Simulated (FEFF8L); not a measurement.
# Thermal damping of the first-shell S K-edge EXAFS in zincblende CdS from the correlated Debye model

Anyone planning an S K-edge measurement on cubic CdS must choose a temperature and decide how far in photoelectron wavenumber $k$ to scan. Both choices depend on the fluctuation $\sigma^2$ of the S–Cd distance. The calculation below finds $\sigma^2$, the part of it that correlated motion removes, and the reach of the signal in $k$. The first attempt at the reach contains an error, which is put right further on.

## Signal and fluctuation

In single scattering, the electron wave travels from the S absorber to a shell of $N$ neighbours and back:

$$\chi(k)\propto \frac{N f(k)}{kR^2}\,e^{-2R/\lambda}\,D(k)\,\sin\left(2kR+\varphi(k)\right).$$

Here $f$ is the backscattering amplitude, $\lambda$ the mean free path, $\varphi$ the scattering phase and $D$ the thermal damping. For small displacements only the components $u_a$, $u_b$ along the bond matter:

$$\sigma^2=\langle(u_b-u_a)^2\rangle=\langle u_a^2\rangle+\langle u_b^2\rangle-2\langle u_au_b\rangle .$$

A harmonic mode of frequency $\omega$ contributes $(\hbar/2M\omega)\coth(\hbar\omega/2k_BT)$ to a mean-square displacement. The Debye model gives all modes one sound velocity and a density proportional to $\omega^2$ up to a cutoff. Averaging the phase difference between two sites over directions then gives

$$\langle u_iu_j\rangle=\frac{3\hbar^2}{2k_B\theta_D\sqrt{M_iM_j}}\int_0^1 w\coth\frac{w\theta_D}{2T}\,\frac{\sin wx}{wx}\,dw,$$

with $x=k_DR_{ij}$ and $k_D=(9\pi/2)^{1/3}/r_s$. For $i=j$ the sine quotient is 1. When $T$ is of the order of $\theta_D$, $\coth y\approx 1/y+y/3$ makes both integrals elementary, apart from a sine integral.

| quantity | symbol | value | unit | origin |
| --- | --- | --- | --- | --- |
| distance to the first shell (4 Cd atoms) | $R$ | 2.526 | Å | from the cell |
| distance to the next shell among the single-scattering paths kept | $R_2$ | 4.125 | Å | from the cell |
| mass of S | $M_a$ | 32.06 | u | tabulated atomic mass (pymatgen's element data) |
| mass of Cd | $M_b$ | 112.4 | u | tabulated atomic mass (pymatgen's element data) |
| temperature | $T$ | 150 | K | setting of the run |
| Debye temperature, an assumed value | $\theta_D$ | 270 | K | setting of the run |
| radius that the program uses for the Debye wavenumber (mean Norman radius of the atoms, which needn't equal the radius of the cell's volume an atom) | $r_s$ | 1.601 | Å | from the cell given to the run |
| upper end of the k range | $k_{\max}$ | 13 | 1/Å | setting of the run |

Constants: $u$ = 1.6605×10⁻²⁷ kg; $\hbar$ = 1.0546×10⁻³⁴ J s; $k_B$ = 1.3806×10⁻²³ J/K.

The starting structure came from the Crystallography Open Database.

## The numbers

The common prefactor, with $10^{20}$ converting m² to Å² and the atomic mass unit converting kg to u, is

$$A=\frac{3\hbar^2}{2k_B\theta_D}=\frac{3\,(1.0546\times10^{-34})^2\times10^{20}}{2\,(1.3806\times10^{-23})(270)(1.6605\times10^{-27})}=0.2695\ \text{Å}^2\,\text{u}.$$

The self integral is

$$I_0=\frac{2T}{\theta_D}+\frac{\theta_D}{18T}=\frac{2\times150}{270}+\frac{270}{18\times150}=1.211.$$

The two atoms moving independently would give

$$\langle u_a^2\rangle+\langle u_b^2\rangle=AI_0\left(\frac1{M_a}+\frac1{M_b}\right)=0.2695\times1.211\left(\frac1{32.06}+\frac1{112.4}\right)=0.0131\ \text{Å}^2.$$

For the correlation,

$$x=\frac{(9\pi/2)^{1/3}}{1.601}\times2.526=3.815.$$

The sine integral $\mathrm{Si}(x)=\int_0^x(\sin t/t)\,dt$ follows from Simpson's rule with twenty equal strips, the integrand being 1 at $t=0$ and angles being in radians: $\mathrm{Si}(3.815)=1.791$. Then

$$I_1=\frac{2T}{\theta_D}\frac{\mathrm{Si}(x)}{x}+\frac{\theta_D}{6T}\,\frac{\sin x-x\cos x}{x^3}$$

$$I_1=\frac{2\times150}{270}\times\frac{1.791}{3.815}+\frac{270}{6\times150}\times\frac{2.359}{3.815^3}=0.5344,$$

$$2\langle u_au_b\rangle=\frac{2AI_1}{\sqrt{M_aM_b}}=\frac{2\times0.2695\times0.5344}{\sqrt{32.06\times112.4}}=0.00480\ \text{Å}^2.$$

The fluctuation of the distance is therefore

$$\sigma^2=0.0131-0.00480=0.00830\ \text{Å}^2.$$

Correlated motion removes $0.00480/0.0131$, or 37 %, of the independent sum.

For the reach in $k$, the damping can be borrowed from diffraction, where thermal motion reduces an intensity by $e^{-q^2\langle u^2\rangle}$ at momentum transfer $q$. With $k$ for $q$ and $\sigma^2$ for $\langle u^2\rangle$, $D=e^{-k^2\sigma^2}$, which reaches $1/e$ at

$$k_{1/e}=\frac1{\sqrt{0.00830}}=11.0\ \text{Å}^{-1}.$$

## A check against the phase

The damping is the average of the oscillation over bond lengths, so it must come from the same exponential as the phase $2kR$. At the wavenumber just found, $k\sigma=1$, and the phase has a root-mean-square spread of 2 radians. A Gaussian spread of that size reduces the mean oscillation to $e^{-2^2/2}=e^{-2}$, not to $e^{-1}$.

The fault lies in the borrowed exponent. The path length is $2R$, so the momentum transfer is $2k$; and EXAFS records an amplitude, not an intensity. For a Gaussian change $s$ of the distance, with mean square $\sigma^2$,

$$D(k)=\langle e^{2iks}\rangle=e^{-\frac12(2k)^2\sigma^2}=e^{-2k^2\sigma^2}.$$

The right value is

$$k_{1/e}=\frac1{\sqrt{2\sigma^2}}=\frac1{\sqrt{2\times0.00830}}=7.76\ \text{Å}^{-1}.$$

At the end of the range,

$$e^{-2k_{\max}^2\sigma^2}=e^{-2\times13^2\times0.00830}=0.060.$$

Two shells are resolved if they differ by more than $\pi/2\Delta k$. A range starting at zero would give

$$\delta R=\frac{\pi}{2\times13}=0.12\ \text{Å}.$$

A real range starts higher and resolves less, but the next shell kept is $4.125-2.526=1.599$ Å further out, far more than this limit. The two distances can therefore be told apart, but this does not mean that each shell gives a single clean peak in the Fourier transform.

| step | symbol | value | unit |
| --- | --- | --- | --- |
| prefactor 3ħ²/(2k_Bθ u) | $A$ | 0.2695 | Å² u |
| self integral | $I_0$ | 1.211 | – |
| sum of the two uncorrelated terms | $\langle u_a^2\rangle + \langle u_b^2\rangle$ | 0.0131 | Å² |
| Debye wavenumber times distance | $x$ | 3.815 | – |
| sine integral at x | $\mathrm{Si}(x)$ | 1.791 | – |
| cross integral, with its first quantum correction | $I_1$ | 0.5344 | – |
| correlation term | $2\langle u_au_b\rangle$ | 0.00480 | Å² |
| mean-square relative displacement | $\sigma^2$ | 0.00830 | Å² |
| wavenumber at which the damping reaches 1/e | $k_{1/e}$ | 7.76 | 1/Å |
| damping at the end of the range | $e^{-2k_{\max}^2\sigma^2}$ | 0.060 | – |
| resolution if the range began at zero | $\delta R$ | 0.12 | Å |

## Comparison with the path expansion

| quantity | estimate | reference | unit | estimate less reference |
| --- | --- | --- | --- | --- |
| σ², against the program's numerical integration of the correlated Debye model | 0.00830 | 0.00825 (a) | Å² | +5.0×10⁻⁵ (+0.6 %) |
| uncorrelated sum, against the same | 0.0131 | 0.00825 (a) | Å² | +0.00485 (+59 %) |
| distance, against the position of the peak in the Fourier transform of the computed k²χ(k), uncorrected for phase | 2.526 | 2.42 (a) | Å | +0.11 |

(a) Full calculation: FEFF8L 8.5L, real-space Green's function EXAFS, muffin-tin potentials, multiple-scattering path expansion.

The reference for $\sigma^2$ is a numerical integration of the same Debye model with the same $\theta_D$ and $r_s$. The small difference comes from the next term of the coth expansion, which was left out and would lower $\sigma^2$ by roughly 0.4 %, and from rounding. The agreement confirms the expansion, but says nothing about the $\sigma^2$ of a real crystal. Omitting the correlation would overshoot by 59 %.

The main Fourier peak lies about 0.1 Å short of the bond length. Such a shift is expected without a phase correction. If $\varphi(k)$ were a straight line, it would have to fall by 2 × 0.1 = 0.2 radian for each Å⁻¹, but that only restates the shift and does not test the shape of $\varphi(k)$. For a heavy backscatterer such as Cd a straight line is a poor assumption: $f(k)$ has a dip, and the phase bends near it.

The computed transform also has clear, though lower, peaks on both sides of the main one, at distances where there is no shell. The structure in $f(k)$ and $\varphi(k)$ can produce such peaks, and so can the finite $k$ range; the comparison does not separate the two. They must not be read as extra neighbours. A distance should be taken from a fit with the calculated amplitude and phase, not from a peak position plus a constant shift.

## How far to trust it for CdS

The assumed Debye temperature matters most. Since $\sigma^2$ varies nearly as $\theta_D^{-2}$, an error of 10 % in $\theta_D$ changes it by nearly 20 %. The tetrahedral Cd–S bond is stiff against stretching, while the lattice is soft against shear, and one $\theta_D$ cannot describe both. A value suited to the whole lattice should therefore make the first-shell $\sigma^2$ too large. If the bond called for a $\theta_D$ higher by half, which is a conjecture, $\sigma^2$ would be roughly halved and the damping at 13 Å⁻¹ would be about a quarter.

The masses show another weakness. Classical thermal displacements depend on forces and temperature, not on mass, yet the model gives S about 3.5 times the mean-square displacement of Cd, even though the classical term dominates $I_0$ here.

The radius $r_s$ is also open to doubt. In zincblende the cube edge is $4R/\sqrt3$ and holds eight atoms, so a sphere of one atom's volume has a radius of about 1.8 Å, larger than the Norman radius used. The larger value would strengthen the correlation and lower $\sigma^2$ by about a tenth. The comparison cannot reveal this, because both sides use the same radius.

Within the model, then, the first shell at 150 K is reduced to $1/e$ near 7.8 Å⁻¹ and survives to 13 Å⁻¹ at 6 % of its undamped amplitude, where it needs low-noise data. The real bond probably carries the signal further.

## Range of validity

- **Low temperature:** the next term in $I_0$ is $-(\theta_D/2T)^3/225$, about 2 % of $I_0$ at $T=\theta_D/3$. Well below that, the full integral is needed; it tends to the zero-point value $1/2$.
- **High temperature:** anharmonicity skews the distance distribution. Higher cumulants then alter both damping and phase.
- **Stiff bonds:** an Einstein model of the stretching mode is the better choice for this first shell.
- **Doping and alloying:** static differences in bond length add to $\sigma^2$ and do not freeze out on cooling.
- **Small particles:** surface atoms have fewer neighbours and different vibrations, so $N$ and $\sigma^2$ must be found for the particle itself.
- **Low $k$:** multiple scattering becomes strong near the edge, and the single-scattering formula no longer suffices.

The run (FEFF8L, EXAFS paths, CdS, core hole full) took 0.43 s on 1 thread of Arm Neoverse V2, shared host.
